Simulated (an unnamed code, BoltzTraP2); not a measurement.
**VCl2O: band edges, effective masses and transport**

Wanted: the gap, valleys, effective masses and constant-relaxation-time transport of VCl2O.

Calculated with the unnamed code; DFT LDA+U, scalar-relativistic, plane waves, PAW.

### Step 1. The structure

It takes space group Imm2 (No. 44, orthorhombic). The conventional cell has a = 3.503 Å, b = 13.173 Å, c = 3.740 Å, α = 90.00°, β = 90.00°, γ = 90.00°. V has 2 O at 1.69 to 2.05 Å and 4 Cl at 2.42 Å nearest. Nearest to Cl lie 2 V at 2.42 Å. O has 2 V at 1.69 to 2.05 Å nearest. Farther neighbours and most contacts between anions are not listed.

Coordinates:

```cif
data_structure
_symmetry_space_group_name_H-M 'Imm2'
_symmetry_Int_Tables_number 44
_cell_length_a 3.5031
_cell_length_b 13.1728
_cell_length_c 3.7396
_cell_angle_alpha 90.000
_cell_angle_beta 90.000
_cell_angle_gamma 90.000
_cell_volume 172.56
loop_
_atom_site_label
_atom_site_type_symbol
_atom_site_symmetry_multiplicity
_atom_site_Wyckoff_symbol
_atom_site_fract_x
_atom_site_fract_y
_atom_site_fract_z
_atom_site_occupancy
V1 V 2 a 0.00000 0.00000 0.93800 1
Cl1 Cl 4 d 0.00000 0.37438 0.49545 1
O1 O 2 a 0.00000 0.00000 0.48641 1
```

### Step 2. A first look on a coarse mesh

A coarse mesh with broad smearing shows cheaply whether there is a gap and how far the cell is from rest, and whether the moments survive. The later settings follow from it.

The input, input.yaml:

```yaml
crystal:
  lattice:
    - [-1.75153, 6.586409, 1.869785]
    - [1.75153, -6.586409, 1.869785]
    - [1.75153, 6.586409, -1.869785]
  atoms:
    - { symbol: V, position: [0.937997, 0.937997, 0.0], spin: 2.0 }
    - { symbol: Cl, position: [0.869828, 0.495453, 0.374375] }
    - { symbol: Cl, position: [0.121078, 0.495453, 0.625625] }
    - { symbol: O, position: [0.486412, 0.486412, 0.0] }
kpoints:
  mp_grid: { grid: [8, 8, 8] }
hamiltonian:
  xc: lda
  hubbard: { sites: [{ species: V, l: d, u_eff: 3.25 }] }
scf:
  occupations: { method: gaussian, width: 0.1 }
  lower_state_search: "off"
output:
  forces: true
  stress: true
  eigenvalues: true
  populations: true
magnetization:
  spin_polarized: true
```

Launch:

```
$ dft run input.yaml --threads 2 --pin off --max-ram 5120MiB --backend cpu --events-out ev --progress --plain --runs-dir out
```

Numbers of over 12 decimals in the logs are rounded to 6 here.

Log:

```text
basis.fft_grid_basis auto: the FFT boxes are laid along the combinations [[1, 1, 0], [0, 1, 1], [0, 0, 1]] of the cell's own vectors, 3.740, 3.503 and 7.067 Å long. The dense box has 25×24×48 points. Along the cell's own vectors, as sized, it would have 48×48×48, 3.84 times as many. Of the 4 symmetry operations that the crystal satisfies within crystal.symmetry.tolerance (time reversal apart; of a slab, those that ke [...]
V: projections on atomic orbitals take those of the free atom [Ne] 3s2 3p6 3d3 4s2, of charge +0.00 (hamiltonian.pseudopotentials.projection_atoms); the dataset's partial waves leave at most 5.8e-7 of an orbital's norm unspanned inside its sphere
Cl: projections on atomic orbitals take those of the free atom [Ne] 3s2 3p5, of charge +0.00 (hamiltonian.pseudopotentials.projection_atoms); the dataset's partial waves leave at most 2.1e-7 of an orbital's norm unspanned inside its sphere
O: projections on atomic orbitals take those of the free atom [He] 2s2 2p4, of charge +0.00 (hamiltonian.pseudopotentials.projection_atoms); the dataset's partial waves leave at most 1.9e-8 of an orbital's norm unspanned inside its sphere
Engine: dft, x86_64-unknown-linux-gnu
Pseudopotentials: kind: paw
Pseudopotential: V, paw, valence charge 13, recommended cutoff 420 eV (normal), V.paw
Pseudopotential: Cl, paw, valence charge 7, recommended cutoff 420 eV (normal), Cl.paw
Pseudopotential: O, paw, valence charge 6, recommended cutoff 420 eV (normal), O.paw
Functional definition: SPW92
  exchange = slater_x
  correlation = pw_c
Crystal: 4 atoms, lattice volume = 86.282 Å³
Basis set: ecut = 420 eV, 1693 PW (Γ), FFT grids on a1+a2, a2+a3, a3
Bands: 22, of which v1, the nominal top of the filled ones, is band 17 counted from 1 (16 counted from 0)
Symmetry: 4 space group operations
Space group: Imm2 (ITA 44), of the structure as read, at distance tolerance 4.4e-5 Å
Magnetic group: BNS 44.229 (UNI 327), of the structure as read, at distance tolerance 4.4e-5 Å
k-points: 95 of 512 (time reversal used)
Non-local potential: V, projectors of the file, l = 0: 3, l = 1: 2, l = 2: 3, l = 3: 1
Non-local potential: Cl, projectors of the file, l = 0: 2, l = 1: 2, l = 2: 2
Non-local potential: O, projectors of the file, l = 0: 2, l = 1: 2, l = 2: 1
PAW form: soft (Blöchl's): semilocal exchange-correlation on the pseudo side does not see the compensation charge
PAW frozen core: V, regenerated for the run's functional, and the local potential with it (the file was generated under x = pbe(κ = 0.804, μ = 0.219515), c = pbe(β = 0.066725))
PAW frozen core: Cl, regenerated for the run's functional, and the local potential with it (the file was generated under x = pbe(κ = 0.804, μ = 0.219515), c = pbe(β = 0.066725))
PAW frozen core: O, regenerated for the run's functional, and the local potential with it (the file was generated under x = pbe(κ = 0.804, μ = 0.219515), c = pbe(β = 0.066725))
PAW one-centre angular grid: V, 590 points (default); XC on 64 Gauss nodes
PAW one-centre angular grid: Cl, 110 points (default); XC on 64 Gauss nodes
PAW one-centre angular grid: O, 110 points (default); XC on 64 Gauss nodes
Initial density: superposition of atomic densities (chi_scale 0.1, normalization cell, long waves kept (reshape's long-wave potential 0.11 eV rms))
Starting moments: Σ|m| = 2 μB on 1 of 4 sites
Initial wavefunctions: pseudopotential atomic-orbital guess
Functional: x = slater, c = lda
SCF iter   1: F=—  HF=-5505.035525 eV  |F-HF|=—  |Δ(HF+E_count)|=         —  Δρ=4.96e-2 (↑4.96e-2 ↓4.26e-2)  dr2=1.02e1  dr2_m=4.08e-1  M=1.006 μB ∫|m|=2.715 μB  β_m=0.30  ethr=3.10e-3  ⟨swp⟩=5.9  Hψ=19258  notcnv=0
preconditioner: auto → Resta (q_TF=auto, 2.324 Å⁻¹)  ε∞=6.0  [insulator: Δε(μ)=0.123 eV  Ē_g=8.895 eV  σ=0.100 eV  W_gap=0.61  n_scr=20 (ndim 8)  ℏωp=20.0 eV  f_vac=0.152  D(μ)=0.17/eV (n_scr^D=0)  ε∞_Penn≈6.0]
spin=Collinear: Resta preconditioning applied to the charge; magnetization (m = ρ↑ − ρ↓) channel mixes plain (no charge-response kernel on spin).
SCF iter   2: F=—  HF=-5504.477422 eV  |F-HF|=—  |Δ(HF+E_count)|=   5.58e-1  Δρ=4.31e-2 (↑4.31e-2 ↓2.22e-2)  dr2=1.67e0  dr2_m=4.81e-1  M=1.000 μB ∫|m|=1.940 μB  β_m=0.30  ethr=3.10e-3  ⟨swp⟩=3.0  Hψ=10208  notcnv=0  defer=156
SCF iter   3: F=—  HF=-5504.487610 eV  |F-HF|=—  |Δ(HF+E_count)|=   1.02e-2  Δρ=2.36e-2 (↑2.36e-2 ↓1.49e-2)  dr2=4.27e-1  dr2_m=2.06e-1  M=1.000 μB ∫|m|=2.026 μB  β_m=0.30  ethr=3.10e-3  ⟨swp⟩=2.2  Hψ=6972  notcnv=0  defer=163
SCF iter   4: F=—  HF=-5504.510172 eV  |F-HF|=—  |Δ(HF+E_count)|=   2.26e-2  Δρ=1.32e-2 (↑1.32e-2 ↓1.20e-2)  dr2=1.10e-1  dr2_m=1.05e-1  M=1.000 μB ∫|m|=2.001 μB  β_m=0.30  ethr=1.29e-3  ⟨swp⟩=2.8  Hψ=9031  notcnv=0  defer=182
SCF iter   5: F=—  HF=-5504.562539 eV  |F-HF|=—  |Δ(HF+E_count)|=   5.24e-2  Δρ=1.08e-2 (↑1.08e-2 ↓8.87e-3)  dr2=2.53e-2  dr2_m=7.17e-2  M=1.000 μB ∫|m|=1.893 μB  β_m=0.30  ethr=3.33e-4  ⟨swp⟩=2.2  Hψ=6700  notcnv=0  defer=182
SCF iter   6: F=—  HF=-5504.604381 eV  |F-HF|=—  |Δ(HF+E_count)|=   4.18e-2  Δρ=8.30e-3 (↑5.86e-3 ↓8.30e-3)  dr2=2.46e-2  dr2_m=3.56e-2  M=1.000 μB ∫|m|=1.884 μB  β_m=0.30  ethr=7.68e-5  ⟨swp⟩=2.0  Hψ=7127  notcnv=0  defer=182
SCF iter   7: F=—  HF=-5504.624156 eV  |F-HF|=—  |Δ(HF+E_count)|=   1.98e-2  Δρ=6.14e-3 (↑6.14e-3 ↓5.59e-3)  dr2=1.35e-3  dr2_m=2.69e-2  M=1.000 μB ∫|m|=1.814 μB  β_m=0.30  ethr=7.45e-5  ⟨swp⟩=2.0  Hψ=5762  notcnv=0  defer=182
Mixer restart at iter 7: flushing history
spin-set hold released at iteration 7 (site moments contracting): the magnetisation degrees of freedom join the quasi-Newton model from the next iteration; the mixer history was flushed
SCF iter   8: F=—  HF=-5504.638222 eV  |F-HF|=—  |Δ(HF+E_count)|=   1.41e-2  Δρ=4.89e-3 (↑4.89e-3 ↓4.53e-3)  dr2=6.78e-4  dr2_m=1.74e-2  M=1.000 μB ∫|m|=1.777 μB  β_m=0.60  ethr=4.08e-6  ⟨swp⟩=2.0  Hψ=5294  notcnv=0  defer=182
SCF iter   9: F=—  HF=-5504.660898 eV  |F-HF|=—  |Δ(HF+E_count)|=   2.27e-2  Δρ=2.53e-3 (↑2.53e-3 ↓1.02e-3)  dr2=2.38e-3  dr2_m=2.45e-3  M=1.000 μB ∫|m|=1.624 μB  β_m=0.82  ethr=2.06e-6  ⟨swp⟩=2.0  Hψ=7589  notcnv=0  defer=182
SCF iter  10: F=—  HF=-5504.663880 eV  |F-HF|=—  |Δ(HF+E_count)|=   2.98e-3  Δρ=2.29e-3 (↑1.37e-3 ↓2.29e-3)  dr2=1.18e-2  dr2_m=2.76e-4  M=1.000 μB ∫|m|=1.585 μB  β_m=0.70  ethr=2.06e-6  ⟨swp⟩=2.4  Hψ=8410  notcnv=0  defer=182
SCF iter  11: F=—  HF=-5504.662985 eV  |F-HF|=—  |Δ(HF+E_count)|=   8.96e-4  Δρ=7.93e-4 (↑2.74e-4 ↓7.93e-4)  dr2=5.35e-4  dr2_m=1.40e-4  M=1.000 μB ∫|m|=1.552 μB  β_m=0.74  ethr=2.06e-6  ⟨swp⟩=2.1  Hψ=7260  notcnv=0  defer=182
SCF iter  12: F=—  HF=-5504.663048 eV  |F-HF|=—  |Δ(HF+E_count)|=   6.30e-5  Δρ=2.44e-4 (↑2.44e-4 ↓1.16e-4)  dr2=2.69e-5  dr2_m=2.15e-5  M=1.000 μB ∫|m|=1.532 μB  β_m=0.74  ethr=1.62e-6  ⟨swp⟩=2.3  Hψ=6295  notcnv=0  defer=182
SCF iter  13: F=—  HF=-5504.663071 eV  |F-HF|=—  |Δ(HF+E_count)|=   2.37e-5  Δρ=9.89e-5 (↑9.89e-5 ↓4.70e-5)  dr2=3.45e-6  dr2_m=4.07e-6  M=1.000 μB ∫|m|=1.526 μB  β_m=0.87  ethr=8.16e-8  ⟨swp⟩=2.3  Hψ=6706  notcnv=0  defer=182
SCF iter  14: F=—  HF=-5504.663076 eV  |F-HF|=—  |Δ(HF+E_count)|=   4.25e-6  Δρ=2.03e-5 (↑2.03e-5 ↓1.25e-5)  dr2=1.24e-7  dr2_m=1.82e-7  M=1.000 μB ∫|m|=1.523 μB  β_m=0.93  ethr=1.04e-8  ⟨swp⟩=2.0  Hψ=6346  notcnv=0  defer=182
SCF iter  15: F=-5504.663076 eV  HF=-5504.663076 eV  |F-HF|=1.68e-9  |Δ(HF+E_count)|=   2.51e-7  Δρ=2.02e-6 (↑2.02e-6 ↓1.07e-6)  dr2=2.72e-9  dr2_m=1.47e-9  M=1.000 μB ∫|m|=1.523 μB  ethr=3.03e-10  ⟨swp⟩=10.4  Hψ=18465  notcnv=0
SCF 1 converged in 15 iterations: F = -5504.663076 eV  dr2 = 2.72e-9
  greatest PAW one-centre occupation: 1.000 electrons in one spin orbital (limit 2), on the V atom at site 0 (counted from 0), in its partial waves of l = 0
SCF converged after 15 iterations
Magnetization: 1.0000 μB (17.0000 up, 16.0000 down)
Absolute magnetization: 1.5226 μB (∫|ρ↑−ρ↓|, with the PAW one-centre terms)
Spin contamination: 0.0400 ħ² per cell (⟨S²⟩ above its minimum at these occupations)
Per-site moments (μB) at R_I (Å): [(0.812657, 0.696603), (-0.033248, 0.997918), (-0.033248, 0.997918), (-0.144897, 0.696603)]
Free energy (F): -5504.663076 eV
Harris-Foulkes:  -5504.663076 eV  (|F-HF|=1.68e-9)
Internal energy: -5504.663076 eV  (E = F + TS)
E sigma→0 (E₀):  -5504.663076 eV
Fermi energy:    2.771102 eV
--- Per-component energies (eV) ---
  E_band       = -412.039169
  E_kinetic    = 824.039014
  E_local      = -3486.642438  (includes V_loc(G=0)·N_el)
  E_nonlocal   = 65.991844
  E_hartree    = 1453.574893
  E_xc         = -409.970150
  E_vxc        = -496.170840  (∫ρ·V_xc dr)
  E_hubbard    = 2.720622  (on-site DFT+U / exact-exchange correction)
  E_vhub       = 0.016306  (the Hubbard potential's part of the band-sum identity)
  E_paw        = -2455.896139  (= ΣΔE_a)
  E_vpaw       = -226.424418  (= ΣTr[D̂ρ^β])
  E_aug_tail   = 0.002937  (compensation charges beyond the density's cutoff)
  E_ewald      = -1499.307714
  E_core_change = 0.824055  (= ΣΔE_core)
  E_smearing   = -0.000000  (= −TS)
  E_closure    = 0.000000  (closes the sum)
  Σ components = -5504.663076   (vs F -5504.663076, Δ=0.00e0)
--- Forces (eV/Å), atoms counted from 1 ---
  atom   1  V      0.00000000    -0.00000000    -1.14527701
  atom   2  Cl     0.00000000     0.61288429    -0.01130951
  atom   3  Cl     0.00000000    -0.61288429    -0.01130951
  atom   4  O      0.00000000     0.00000000     1.16786631
  max |Σ_I F_I| component: 2.97e-5 eV/Å
--- Stress (GPa, compression-positive) ---
       -5.458477       0.000000       0.000000
        0.000000      -4.702754      -0.000000
        0.000000      -0.000000      -9.824666
  P = ⅓ Tr σ = -6.6620 GPa (-66.620 kbar)
--- Band table (eV; the first three rows and the last of 190) ---
  k-point 0 ↑: bands = [... 13 lower, 1.0632, 1.3915, 1.5002, 1.8269, 3.6930, 4.0612, 5.1417, 5.2566, ... 1 higher]
  k-point 1 ↑: bands = [... 13 lower, 1.0805, 1.5156, 1.6187, 1.7581, 3.7197, 4.0147, 5.1400, 5.2345, ... 1 higher]
  k-point 2 ↑: bands = [... 13 lower, 1.0949, 1.4072, 1.5942, 1.8263, 3.8516, 3.8937, 5.1016, 5.2533, ... 1 higher]
  k-point 94 ↓: bands = [... 13 lower, 1.3558, 1.3927, 1.6390, 4.6429, 4.9448, 5.0331, 6.0494, 6.1826, ... 1 higher]
Occupation matrices written to <dir>
--- Löwdin populations: 4 sites ---
  site symbol       q [e]    m [muB]
     0      V     11.7853     1.2721
     1     Cl      7.2764    -0.0443
     2     Cl      7.2764    -0.0443
     3      O      6.5286    -0.1959
  spilling = 0.004038 (of n_electrons = 33.000000)
```

Wall time 15 s (2 threads of Intel Xeon 6975P-C (Granite Rapids), shared host); peak memory 0.66 GiB; 28 s of CPU time.

In the SCF lines HF is the Harris–Foulkes energy and dr2 the Hartree energy of the density residual, in eV; the loop may stop once dr2 is under the threshold and the program's other checks hold. Hψ counts applications of the Hamiltonian.

This step gave:

* free energy: -5504.6631 eV
* magnetization: 1 μB
* absolute magnetization: 1.523 μB
* site moments: 0.8127, -0.03325, -0.03325, -0.1449 μB
* pressure: -6.662 GPa
* energy per atom: -1376.1658 eV
* volume per atom: 21.57 Å³
* gap by spin: 1.657, 2.691 eV
* VBM k: 0.375, -0.375, -0.375
* CBM k: 0.25, -0.25, -0.25
* gap on the ground-state mesh: 1.657 eV
* direct gap on the ground-state mesh: 1.782 eV

Site moment by atom:

| atom | site moment (μB) |
| --- | --- |
| V1 | 0.813 |
| Cl2 | -0.033 |
| Cl3 | -0.033 |
| O4 | -0.145 |

Force by atom:

| atom | x (eV/Å) | y (eV/Å) | z (eV/Å) | size |
| --- | --- | --- | --- | --- |
| V1 | 0.00 | 0.00 | -1.15 | 1.15 |
| Cl2 | 0.00 | 0.61 | -0.01 | 0.61 |
| Cl3 | 0.00 | -0.61 | -0.01 | 0.61 |
| O4 | 0.00 | 0.00 | 1.17 | 1.17 |

The cell starts stretched (-6.7 GPa), and the mesh shows a gap of 1.66 eV.

[end of part 1 of 6]

[Launcher and loader lines and one remark on files are left out of these logs.]

[Logs are printed without paths, hosts, clocks, repeated set-up lines and the standing remarks that a program may print on its own settings, such as how far it seeks lower states.]

[Hosts, paths, dates, database ids (printed as entryN), source tags and the programs' standing remarks are cut or masked in the printed files.]
